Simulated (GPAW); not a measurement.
# Li K ELNES/XANES of LiCuO2 (C2/m) from DFT, part 2 of 3

Aim: the dependence of the Li K near-edge features of LiCuO2 (C2/m) on volume.

GPAW 26.7.0; X-ray absorption from dipole matrix elements to empty bands, plane-wave PAW LDA+U.

So far. Step 2 (Ground state of the crystal): The mesh shows a gap of 0.83 eV, so the hole is first treated in a charged cell, without the excited electron.

## 4. Spectrum with FCH, Li atom 4

The holes are 5.4 Å apart. In GPAW the data set carries the hole's charge, so charge=0 means a charged cell and charge=-1 a neutral one. The excited electron is left out and a uniform background balances the charge. After the field has converged, empty bands are computed with the density fixed and the dipole matrix elements are summed.

The absorber has 4 O at 2.11 Å and 2 O at 2.12 Å (distorted octahedral, site symmetry 2/m).

xas.py reads:

```python
import numpy as np
from ase import Atoms
from ase.parallel import parprint, paropen
from gpaw import GPAW, PW, FermiDirac, Mixer, MixerDif, setup_paths
from gpaw.test import gen
setup_paths.insert(0, '.')
gen('Li', name='fch1s', xcname='LDA', corehole=(1, 0, 1), write_xml=True)
from gpaw.mpi import world
world.barrier()

atoms = Atoms('Cu4O8Li4',
    cell=[[0, -5.39429171, 0],
     [5.70581632, 0, 0],
     [-2.70862284, 2.69714585, 4.80049511]],
    scaled_positions=[[0, 0, 0],
     [0.25, 0.5, 0],
     [0.5, 0, 0],
     [0.75, 0.5, 0],
     [0.1260721, 0.57527705, 0.2521442],
     [0.3760721, 0.07527705, 0.2521442],
     [0.6260721, 0.57527705, 0.2521442],
     [0.8760721, 0.07527705, 0.2521442],
     [0.3739279, 0.42472295, 0.7478558],
     [0.6239279, 0.92472295, 0.7478558],
     [0.8739279, 0.42472295, 0.7478558],
     [0.1239279, 0.92472295, 0.7478558],
     [0.25, 0, 0.5],
     [0.5, 0.5, 0.5],
     [0.75, 0, 0.5],
     [0, 0.5, 0.5]],
    magmoms=[1.0, 1.0, 1.0, 1.0, 0.0, 0.0, 0.0, 0.0, 0.0, 0.0, 0.0, 0.0, 0.0, 0.0, 0.0, 0.0],
    pbc=True)
atoms.calc = calc = GPAW(legacy_gpaw=True, mode=PW(500), xc='LDA', setups={'Cu': ':d,7', 12: 'fch1s'},
    kpts={'size': (3, 3, 3), 'gamma': True}, occupations=FermiDirac(0.02),
    charge=0, mixer=MixerDif(0.05, 8, 50), maxiter=150,
    convergence={'density': 0.0001}, txt='scf.txt')
energy = atoms.get_potential_energy() + calc.get_reference_energy()
ef = calc.get_fermi_level()
out = dict(energy=energy, fermi=ef, forces=atoms.get_forces().tolist(), magmoms=atoms.get_magnetic_moments().tolist())
parprint(f'all-electron energy {energy:.4f} eV, Fermi level {ef:.4f} eV')
ev = np.array([[calc.get_eigenvalues(k, s) for k in range(len(calc.get_ibz_k_points()))] for s in range(calc.get_number_of_spins())])
out['homo'], out['lumo'], out['counts'] = ev[ev < ef].max(), ev[ev > ef].min(), sorted(set((ev < ef).sum((0, 2)).tolist()))
out['filled'] = (ev[:, 0] < ef).sum(1).tolist()

from ase.units import Ha
from gpaw.xas import dipole_matrix_elements
nb = int(calc.get_number_of_electrons() / 2) + 91
top, nb = nb, nb + 8 + nb // 12
nscf = calc.fixed_density(kpts={'size': (3, 3, 3), 'gamma': True}, nbands=nb,
    convergence={'bands': top, 'eigenstates': 1e-5}, maxiter=60, txt='nscf.txt')
cell = atoms.cell.array
ops = [cell.T @ U.T @ np.linalg.inv(cell.T) for U in nscf.wfs.kd.symmetry.op_scc]
filled = [48, 48]  # bands filled in the ground state, by spin
E = np.arange(-6, 34, 0.1)
fwhm = np.interp(E, [4, 25], [0.9, 3.5])
Y, X, zero, highest = 0, 0, 1e9, 1e9
for spin in range(nscf.get_number_of_spins()):
    wfs = nscf.wfs
    A = dipole_matrix_elements(wfs.setups[12])
    eps = np.zeros((wfs.kd.nibzkpts, nb))
    d = np.zeros((3, A.shape[1], wfs.kd.nibzkpts, nb), complex)
    for kpt in wfs.kpt_u:
        if kpt.s == spin and 12 in kpt.P_ani:
            eps[kpt.k] = kpt.eps_n * Ha
            d[:, :, kpt.k] = (kpt.weight * wfs.nspins / 2) ** 0.5 * np.inner(A, kpt.P_ani[12])
    world.sum(eps)
    world.sum(d)
    T = np.einsum('amkn,bmkn->abkn', d, d.conj()).real
    T = sum(np.einsum('ai,ijkn,bj->abkn', R, T, R) for R in ops) / len(ops)
    empty = np.ones_like(eps, bool) & (np.arange(nb) >= filled[spin])
    zero, highest = min(zero, eps[empty].min()), min(highest, eps[:, top - 1].min())
    lines = [(eps, T, empty)] if spin == 0 else lines + [(eps, T, empty)]
for eps, T, empty in lines:
    f = np.einsum('aakn->akn', T).reshape(3, -1)
    x = eps.ravel() - zero
    w = np.interp(x, E, fwhm) / 2.35482
    g = np.exp(-0.5 * ((E[:, None] - x) / w) ** 2) / (w * (2 * np.pi) ** 0.5)
    Y = Y + (f * empty.ravel()) @ g.T
    X = X + (f * ~empty.ravel()) @ g.T
out.update(E=E.round(2).tolist(), xas=Y.tolist(), xes=X.tolist(), zero=zero, valid=highest - zero, nk=len(eps), nb=nb)
for i in range(0, len(E), 10):
    parprint(f'{E[i]:7.2f}', *(f'{v:10.3e}' for v in Y[:, i]))
import json
with paropen('out.json', 'w') as f:
    json.dump(out, f)
```

Run with:

```sh
$ OMP_NUM_THREADS=1 mpirun -n 2 gpaw python xas.py
```

Numbers of over 12 decimals in the logs are rounded to 6 here.

The program printed:

```text
Input parameters:
  convergence: {density: 0.0001}
  kpts: {gamma: True,
         size: (3, 3, 3)}
  maxiter: 150
  mixer: {backend: pulay,
          beta: 0.05,
          method: difference,
          nmaxold: 8,
          weight: 50}
  mode: {ecut: 500.0,
         name: pw}
  occupations: {fixmagmom: False,
                name: fermi-dirac,
                width: 0.02}
  setups: {12: fch1s,
           Cu: :d,7}

Initialize ...

[... PAW data sets ...]

Reference energy: -196758.699323  # eV

Spin-polarized calculation.
Initial magnetic moment: 4.000000

[... convergence settings ...]
Symmetries present (total): 1
  [... symmetry matrices ...]

27 k-points: 3 x 3 x 3 Monkhorst-Pack grid
14 k-points in the irreducible part of the Brillouin zone
       k-points in crystal coordinates                weights
   0:     0.00000000    0.00000000    0.00000000          1/27
   1:     0.00000000    0.00000000    0.33333333          2/27
   2:     0.00000000    0.33333333   -0.33333333          2/27
   3:     0.00000000    0.33333333    0.00000000          2/27
   4:     0.00000000    0.33333333    0.33333333          2/27
   5:     0.33333333   -0.33333333   -0.33333333          2/27
   6:     0.33333333   -0.33333333    0.00000000          2/27
   7:     0.33333333   -0.33333333    0.33333333          2/27
   8:     0.33333333    0.00000000   -0.33333333          2/27
   9:     0.33333333    0.00000000    0.00000000          2/27
          ...
  13:     0.33333333    0.33333333    0.33333333          2/27

Wave functions: Plane wave expansion
  Cutoff energy: 500.000 eV
  Number of coefficients (min, max): 3738, 3763
  Pulay-stress correction: 0.000000 eV/Ang^3 (de/decut=0.000000)
  Using FFTW library
  Wavefunction extrapolation:
    Improved wavefunction reuse through dual PAW basis

Occupation numbers: Fermi-Dirac:
  width: 0.0200  # eV

Eigensolver
   Davidson(niter=2)

Densities:
  Coarse grid: 28*30*32 grid
  Fine grid: 56*60*64 grid
  Total Charge: 1.000000

Density mixing:
  Method: difference
  Backend: pulay
  Linear mixing parameter: 0.05
  old densities: 8
  Width of damping distribution: 1.1
  Damping of long wavelength oscillations: 50

[... Hamiltonian set-up ...]
Number of atoms: 16
Number of atomic orbitals: 84
Number of bands in calculation: 64
Number of valence electrons: 96
Bands to converge: occupied

... initialized

Initializing position-dependent things.

Density initialized from atomic densities
Creating initial wave functions:
  64 bands from LCAO basis set

                      O
              O   LiO
          LiO
                Li O
        Li  O
             Cu   O
          OCu      Cu
                 Cu

Atomic positions and initial magnetic moments

Positions:
   0 Cu     0.000000    0.000000    0.000000    ( 0.0000,  0.0000,  1.0000)
   1 Cu     2.852908   -1.348573    0.000000    ( 0.0000,  0.0000,  1.0000)
   2 Cu     0.000000   -2.697146    0.000000    ( 0.0000,  0.0000,  1.0000)
   3 Cu     2.852908   -4.045719    0.000000    ( 0.0000,  0.0000,  1.0000)
   4 O      2.599462   -0.000000    1.210417    ( 0.0000,  0.0000,  0.0000)
   5 O     -0.253447   -1.348573    1.210417    ( 0.0000,  0.0000,  0.0000)
   6 O      2.599462   -2.697146    1.210417    ( 0.0000,  0.0000,  0.0000)
[...]
13 Li     1.498597   -1.348573    2.400248    ( 0.0000,  0.0000,  0.0000)
  14 Li    -1.354311   -2.697146    2.400248    ( 0.0000,  0.0000,  0.0000)
  15 Li     1.498597    1.348573    2.400248    ( 0.0000,  0.0000,  0.0000)

Unit cell:
           periodic     x           y           z      points  spacing
  1. axis:    yes    0.000000   -5.394292    0.000000    28     0.1680
  2. axis:    yes    5.705816    0.000000    0.000000    30     0.1656
  3. axis:    yes   -2.708623    2.697146    4.800495    32     0.1500

  Lengths:   5.394292   5.705816   6.136447
[...]
iter:  17  -106.343891c  -6.61  -4.29c   -0.0000
iter:  18  -106.343892c  -7.73c -4.48c   -0.0000

Converged after 18 iterations.

Dipole moment: (-0.000000, 0.521879, 0.000000) |e|*Ang

Total magnetic moment: (0.000000, 0.000000, -0.000000)
Local magnetic moments:
   0 Cu ( 0.000000,  0.000000, -0.007942)
   1 Cu ( 0.000000,  0.000000, -0.002663)
   2 Cu ( 0.000000,  0.000000, -0.007942)
   3 Cu ( 0.000000,  0.000000, -0.002663)
   4 O  ( 0.000000,  0.000000,  0.011167)
   5 O  ( 0.000000,  0.000000,  0.009650)
   6 O  ( 0.000000,  0.000000,  0.001436)
   7 O  ( 0.000000,  0.000000,  0.009650)
   8 O  ( 0.000000,  0.000000,  0.011167)
   9 O  ( 0.000000,  0.000000,  0.009650)
  10 O  ( 0.000000,  0.000000,  0.001436)
  11 O  ( 0.000000,  0.000000,  0.009650)
  12 Li ( 0.000000,  0.000000, -0.046566)
  13 Li ( 0.000000,  0.000000, -0.000001)
  14 Li ( 0.000000,  0.000000, -0.000113)
  15 Li ( 0.000000,  0.000000, -0.000001)

Energy contributions relative to reference atoms: (reference = -196758.699323)

Kinetic:        +26.124694
Potential:      -50.907402
External:        +0.000000
XC:             -81.952632
Entropy (-ST):   -0.000000
Local:           +0.391448
SIC:             +0.000000
--------------------------
Free energy:   -106.343892
Extrapolated:  -106.343892

Spin contamination: 0.386862 electrons
Showing only first 2 kpts
                      Up                     Down
 Kpt  Band  Eigenvalues  Occupancy  Eigenvalues  Occupancy
  0    46      2.84767    1.00000      2.86120    1.00000
  0    47      3.21689    1.00000      3.22635    1.00000
  0    48      4.48099    0.00000      4.41463    0.00000
  0    49      4.88924    0.00000      4.87874    0.00000

  1    46      2.73544    1.00000      2.74389    1.00000
  1    47      3.20618    1.00000      3.21103    1.00000
  1    48      4.80559    0.00000      4.76218    0.00000
  1    49      5.15051    0.00000      5.14118    0.00000

Fermi level: 3.63934

Gap: 0.823 eV
Transition (v -> c):
  (s=1, k=0, n=47, [0.00, 0.00, 0.00]) -> (s=1, k=11, n=48, [0.33, 0.33, -0.33])
Direct/indirect transitions are different
Direct gap: 1.059 eV
Transition at: (s=1, k=10, n=47, [0.33, 0.00, 0.33])

Forces in eV/Ang:
  0 Cu    0.28601    0.00000   -0.13811
  1 Cu   -0.00000    0.00000   -0.00000
  2 Cu   -0.28601   -0.00000    0.13811
  3 Cu    0.00000   -0.00000   -0.00000
  4 O     1.13509    0.00001    0.41946
  5 O    -0.47390    0.97340    0.33067
  6 O     0.06863    0.00001   -0.47300
[...]
13 Li    0.00000   -0.12597    0.00000
 14 Li   -0.00000    0.00000   -0.00000
 15 Li   -0.00000    0.12597   -0.00000
Scalar-relativistic atomic LDA calculation for Li (Lithium, Z=3)
Core hole in 1s state (1s occupation: 1.0)
300 radial gridpoints.
|------------------------------------------------|
|------------------------------------------------|
[... the atom generator's iteration count ...]

Energy contributions:
-------------------------
Kinetic:       +4.802428
XC:            -0.868730
Potential:     -8.792701
-------------------------
Total:         -4.859003

state      eigenvalue         ekin         rmax
-----------------------------------------------
1s^1.0 :    -3.111117     4.172383        0.342
2s^1.0 :    -0.451969     0.630045        2.146
2p^0.0 :    -0.373048     0.566752        1.896
-----------------------------------------------
(units: Bohr and Hartree)

Generating PAW setup
Kinetic energy of the core from tauc = 4.172937
Cutoffs:
rc(s)=2.000
rc(p)=2.000
rc(d)=2.000
rc(vbar)=1.800
rc(comp)=2.000
rc(nct)=2.000

Kinetic energy of the core states: 4.172383
Charge: 1.0
Core electrons: 1.0
Valence electrons: 1.0
Pseudo-core charge: 0.040575
Shape function alpha=2.500
Pseudo-electron charge 1.068451
state    eigenvalue         norm
--------------------------------
2s(1) :    -0.451969     1.027876
*s    :     0.548031
2p(0) :    -0.373048     0.945113
*p    :     0.626952
*d    :     0.000000
--------------------------------

Diagonalizing with gridspacing h=0.050

state   all-electron     PAW
-------------------------------
2s:      -0.451969    -0.451984
2p:      -0.373048    -0.373160
*d:                   -0.093511
*f:                   -0.020693
-------------------------------
all-electron energy -196865.0432 eV, Fermi level 3.6393 eV
  -6.00  1.429e-58  3.466e-58  4.163e-59
  -5.00  3.340e-42  8.089e-42  9.875e-43
  -4.00  8.519e-29  2.056e-28  2.621e-29
  -3.00  2.438e-18  5.827e-18  8.291e-19
  -2.00  8.454e-11  1.959e-10  3.581e-11
  -1.00  4.544e-06  9.378e-06  2.789e-06
  -0.00  6.817e-04  9.920e-04  5.935e-04
[...]
31.00  2.157e-03  3.169e-03  2.424e-03
  32.00  2.427e-03  3.150e-03  2.158e-03
  33.00  2.588e-03  2.966e-03  1.996e-03
```

Wall time 5.1 min (2 MPI ranks of Arm Neoverse V1, shared host); peak memory 0.64 GiB; 10 min of CPU time.

The Li K spectrum, Li atom 4, full core hole (charged cell) (energy from the lowest empty level; intensity scaled to a mean of 1 over the first 20 eV; polarised curves are means over the symmetry-equivalent atoms):

```csv
E (eV),isotropic,ε ∥ x,ε ∥ y,ε ∥ z
-2.0,0.00,0.00,0.00,0.00
-1.5,0.00,0.00,0.00,0.00
-1.0,0.00,0.00,0.00,0.00
-0.5,0.02,0.02,0.03,0.01
0.0,0.13,0.12,0.17,0.10
0.5,0.20,0.18,0.25,0.17
1.0,0.11,0.08,0.17,0.08
1.5,0.03,0.01,0.06,0.02
2.0,0.00,0.00,0.01,0.00
2.5,0.00,0.00,0.00,0.00
3.0,0.00,0.00,0.00,0.00
3.5,0.00,0.00,0.00,0.00
4.0,0.01,0.00,0.00,0.03
4.5,0.08,0.03,0.05,0.16
5.0,0.29,0.12,0.29,0.44
5.5,0.76,0.31,1.01,0.96
6.0,1.45,0.66,2.11,1.60
6.5,1.97,0.93,3.01,1.96
7.0,2.14,0.96,3.39,2.07
7.5,2.35,1.32,3.40,2.32
8.0,2.85,2.47,3.31,2.77
8.5,3.40,4.01,2.98,3.21
9.0,3.52,4.83,2.31,3.43
9.5,3.04,4.40,1.51,3.22
10.0,2.37,3.50,0.88,2.75
10.5,1.90,2.90,0.54,2.27
11.0,1.57,2.52,0.42,1.78
11.5,1.23,2.02,0.41,1.25
12.0,0.93,1.45,0.51,0.83
12.5,0.79,1.03,0.72,0.61
13.0,0.81,0.84,1.01,0.57
13.5,0.90,0.76,1.34,0.60
14.0,0.96,0.67,1.62,0.61
14.5,0.95,0.53,1.75,0.57
15.0,0.86,0.38,1.69,0.50
15.5,0.74,0.28,1.50,0.44
16.0,0.62,0.23,1.23,0.40
16.5,0.52,0.21,0.95,0.39
17.0,0.43,0.21,0.69,0.40
17.5,0.38,0.22,0.49,0.42
18.0,0.35,0.24,0.36,0.45
18.5,0.35,0.26,0.28,0.50
19.0,0.36,0.29,0.26,0.54
19.5,0.37,0.30,0.26,0.56
20.0,0.38,0.32,0.27,0.56
20.5,0.39,0.32,0.28,0.55
21.0,0.38,0.33,0.29,0.53
21.5,0.38,0.34,0.30,0.51
22.0,0.39,0.37,0.30,0.50
22.5,0.40,0.41,0.31,0.49
23.0,0.41,0.45,0.31,0.47
23.5,0.42,0.48,0.31,0.46
24.0,0.41,0.50,0.30,0.44
24.5,0.41,0.50,0.29,0.42
25.0,0.40,0.49,0.29,0.41
25.5,0.39,0.46,0.29,0.40
26.0,0.38,0.43,0.31,0.40
26.5,0.38,0.40,0.33,0.40
27.0,0.38,0.37,0.35,0.41
27.5,0.38,0.35,0.38,0.42
28.0,0.39,0.34,0.41,0.43
28.5,0.40,0.33,0.44,0.44
29.0,0.42,0.33,0.47,0.45
29.5,0.43,0.33,0.50,0.45
30.0,0.43,0.34,0.52,0.45
30.5,0.44,0.35,0.54,0.44
31.0,0.44,0.37,0.55,0.42
31.5,0.45,0.39,0.55,0.39
32.0,0.44,0.42,0.54,0.37
```

Main maxima below 24 eV (height): 0.4 eV (0.20), 8.8 eV (3.55) and 14.1 eV (0.97). A K edge sees empty p states on the absorber.

The hole costs E(hole) − E(ground) = 47.71 eV, and the lowest empty level of the hole cell on the spectrum's mesh lies at 4.05 eV, which puts the zero at 51.76 eV. The tabulated edge of the element is 54.7 eV. The functional and the charged cell's background leave an error in such absolute values: in the free atom LDA prices this hole 1.0 eV below PBE (computed apart), and PBE is itself good to a few eV.

## 5. Supercell without a hole, the energy reference

The cell changes for the next run, so it gets a reference energy of its own.

The cell differs from the one that the last finished run ended in (a 5.394 → 5.284 Å, b 5.706 → 5.589 Å, c 6.136 → 6.011 Å).

scf.py reads:

```python
import numpy as np
from ase import Atoms
from ase.parallel import parprint, paropen
from gpaw import GPAW, PW, FermiDirac, Mixer, MixerDif, setup_paths
from gpaw.test import gen
setup_paths.insert(0, '.')
gen('Li', name='nch1s', xcname='LDA', corehole=(1, 0, 0), write_xml=True)
from gpaw.mpi import world
world.barrier()

atoms = Atoms('Cu4O8Li4',
    cell=[[0, -5.28417322, 0],
     [5.58933841, 0, 0],
     [-2.65332931, 2.64208661, 4.70249833]],
    scaled_positions=[[0, 0, 0],
     [0.25, 0.5, 0],
     [0.5, 0, 0],
     [0.75, 0.5, 0],
     [0.1260721, 0.57527705, 0.2521442],
     [0.3760721, 0.07527705, 0.2521442],
     [0.6260721, 0.57527705, 0.2521442],
     [0.8760721, 0.07527705, 0.2521442],
     [0.3739279, 0.42472295, 0.7478558],
     [0.6239279, 0.92472295, 0.7478558],
     [0.8739279, 0.42472295, 0.7478558],
     [0.1239279, 0.92472295, 0.7478558],
     [0.25, 0, 0.5],
     [0.5, 0.5, 0.5],
     [0.75, 0, 0.5],
     [0, 0.5, 0.5]],
    magmoms=[1.0, 1.0, 1.0, 1.0, 0.0, 0.0, 0.0, 0.0, 0.0, 0.0, 0.0, 0.0, 0.0, 0.0, 0.0, 0.0],
    pbc=True)
atoms.calc = calc = GPAW(legacy_gpaw=True, mode=PW(500), xc='LDA', setups={'Cu': ':d,7', 12: 'nch1s'},
    kpts={'size': (3, 3, 3), 'gamma': True}, occupations=FermiDirac(0.02),
    charge=0, mixer=MixerDif(0.05, 8, 50), maxiter=150,
    convergence={'density': 0.0001}, txt='scf.txt')
energy = atoms.get_potential_energy() + calc.get_reference_energy()
ef = calc.get_fermi_level()
out = dict(energy=energy, fermi=ef, forces=atoms.get_forces().tolist(), magmoms=atoms.get_magnetic_moments().tolist())
parprint(f'all-electron energy {energy:.4f} eV, Fermi level {ef:.4f} eV')
ev = np.array([[calc.get_eigenvalues(k, s) for k in range(len(calc.get_ibz_k_points()))] for s in range(calc.get_number_of_spins())])
out['homo'], out['lumo'], out['counts'] = ev[ev < ef].max(), ev[ev > ef].min(), sorted(set((ev < ef).sum((0, 2)).tolist()))
out['filled'] = (ev[:, 0] < ef).sum(1).tolist()
import json
with paropen('out.json', 'w') as f:
    json.dump(out, f)
```

Run with:

```sh
$ OMP_NUM_THREADS=1 mpirun -n 2 gpaw python scf.py
```

The program printed:

```text
Input parameters:
  convergence: {density: 0.0001}
  kpts: {gamma: True,
         size: (3, 3, 3)}
  maxiter: 150
  mixer: {backend: pulay,
          beta: 0.05,
          method: difference,
          nmaxold: 8,
          weight: 50}
  mode: {ecut: 500.0,
         name: pw}
  occupations: {fixmagmom: False,
                name: fermi-dirac,
                width: 0.02}
  setups: {12: nch1s,
           Cu: :d,7}

[...]
<dir> UserWarning: Initial realspace grid (28,30,32) inconsistent with symmetries.
  warnings.warn(
<dir> UserWarning: Using symmetrized grid: (32,30,32).

  warnings.warn('Using symmetrized grid: ({},{},{}).\n'.format(*N_c))
<dir> UserWarning: Initial realspace grid (28,30,32) inconsistent with symmetries.
  warnings.warn(
<dir> UserWarning: Using symmetrized grid: (32,30,32).

  warnings.warn('Using symmetrized grid: ({},{},{}).\n'.format(*N_c))
all-electron energy -196912.7938 eV, Fermi level 4.1876 eV
[key lines of the parts left out:]
Converged after 18 iterations.
Dipole moment: (0.000000, -0.003309, -0.000000) |e|*Ang
Free energy:    -86.705890
Fermi level: 4.18756
```

It took 81 s on 2 MPI ranks; peak memory 0.43 GiB.

Reference energy: -196912.794 eV with the cores included.

## 6. Spectrum with FCH, Li atom 4

Shorter bonds are expected to push antibonding states and scattering resonances up, and longer ones down; the cell is scaled to test that.

Changed against the first core-hole run: volume scale from 1 to 0.94.

Changes to xas.py since step 4:

```diff
@@ -11,5 +11,5 @@
 atoms = Atoms('Cu4O8Li4',
-    cell=[[0, -5.39429171, 0],
-     [5.70581632, 0, 0],
-     [-2.70862284, 2.69714585, 4.80049511]],
+    cell=[[0, -5.28417322, 0],
+     [5.58933841, 0, 0],
+     [-2.65332931, 2.64208661, 4.70249833]],
     scaled_positions=[[0, 0, 0],
@@ -46,3 +46,3 @@
 from gpaw.xas import dipole_matrix_elements
-nb = int(calc.get_number_of_electrons() / 2) + 91
+nb = int(calc.get_number_of_electrons() / 2) + 86
 top, nb = nb, nb + 8 + nb // 12
```

Run with:

```sh
$ OMP_NUM_THREADS=1 mpirun -n 2 gpaw python xas.py
```

The program printed:

```text
Input parameters:
  convergence: {density: 0.0001}
  kpts: {gamma: True,
         size: (3, 3, 3)}
  maxiter: 150
  mixer: {backend: pulay,
          beta: 0.05,
          method: difference,
          nmaxold: 8,
          weight: 50}
  mode: {ecut: 500.0,
         name: pw}
  occupations: {fixmagmom: False,
                name: fermi-dirac,
                width: 0.02}
  setups: {12: fch1s,
           Cu: :d,7}

[...]
warnings.warn(
<dir> UserWarning: Using symmetrized grid: (32,30,32).

  warnings.warn('Using symmetrized grid: ({},{},{}).\n'.format(*N_c))
all-electron energy -196865.8987 eV, Fermi level 4.3297 eV
  -6.00  1.596e-58  3.862e-58  5.286e-59
  -5.00  3.767e-42  9.078e-42  1.260e-42
  -4.00  9.681e-29  2.311e-28  3.331e-29
  -3.00  2.780e-18  6.488e-18  1.033e-18
[...]
32.00  2.013e-03  2.986e-03  2.276e-03
  33.00  2.275e-03  2.982e-03  2.024e-03
[key lines of the parts left out:]
Converged after 17 iterations.
Dipole moment: (0.000000, 0.519170, -0.000000) |e|*Ang
Free energy:   -107.199349
Fermi level: 4.32968
```

Elapsed: 3.4 min, on 2 MPI ranks; peak memory 0.64 GiB; 6.9 min of CPU time.

```csv
E (eV),first run,this run
-2.0,0.00,0.00
-1.0,0.00,0.00
0.0,0.13,0.14
1.0,0.11,0.12
2.0,0.00,0.00
3.0,0.00,0.00
4.0,0.01,0.00
5.0,0.29,0.21
6.0,1.45,1.27
7.0,2.14,1.92
8.0,2.85,2.52
9.0,3.52,3.47
10.0,2.37,2.76
11.0,1.57,1.72
12.0,0.93,1.08
13.0,0.81,0.78
14.0,0.96,0.91
15.0,0.86,0.93
16.0,0.62,0.72
17.0,0.43,0.51
18.0,0.35,0.37
19.0,0.36,0.34
20.0,0.38,0.37
21.0,0.38,0.38
22.0,0.39,0.38
23.0,0.41,0.39
24.0,0.41,0.40
25.0,0.40,0.40
26.0,0.38,0.37
27.0,0.38,0.36
28.0,0.39,0.36
29.0,0.42,0.37
30.0,0.43,0.39
31.0,0.44,0.41
32.0,0.44,0.41
```

Against the first run the r.m.s. difference is 10 %. The highest intensity below 16 eV goes from 8.8 eV (3.55) to 9.1 eV (3.49).

The photon energy of the zero moves by -0.01 eV.

[end of part 2 of 3]

[Banner, clock and machine lines of the logs are left out without a mark of their own.]

[Logs are printed without paths, hosts, clocks, repeated set-up lines and the standing remarks that a program may print on its own settings, such as how far it seeks lower states.]

[Hosts, paths, dates, database ids (printed as entryN), source tags and the programs' standing remarks are cut or masked in the printed files.]

[Lists of maxima count a maximum above −3 eV only where it reaches 4 % of the highest in the window and stands out from its surroundings by 2 % of it (1.5 % where it reaches 55 %); shoulders and weaker maxima are passed over, and of the rest the first, up to two pre-edge ones and the few strongest are named.]
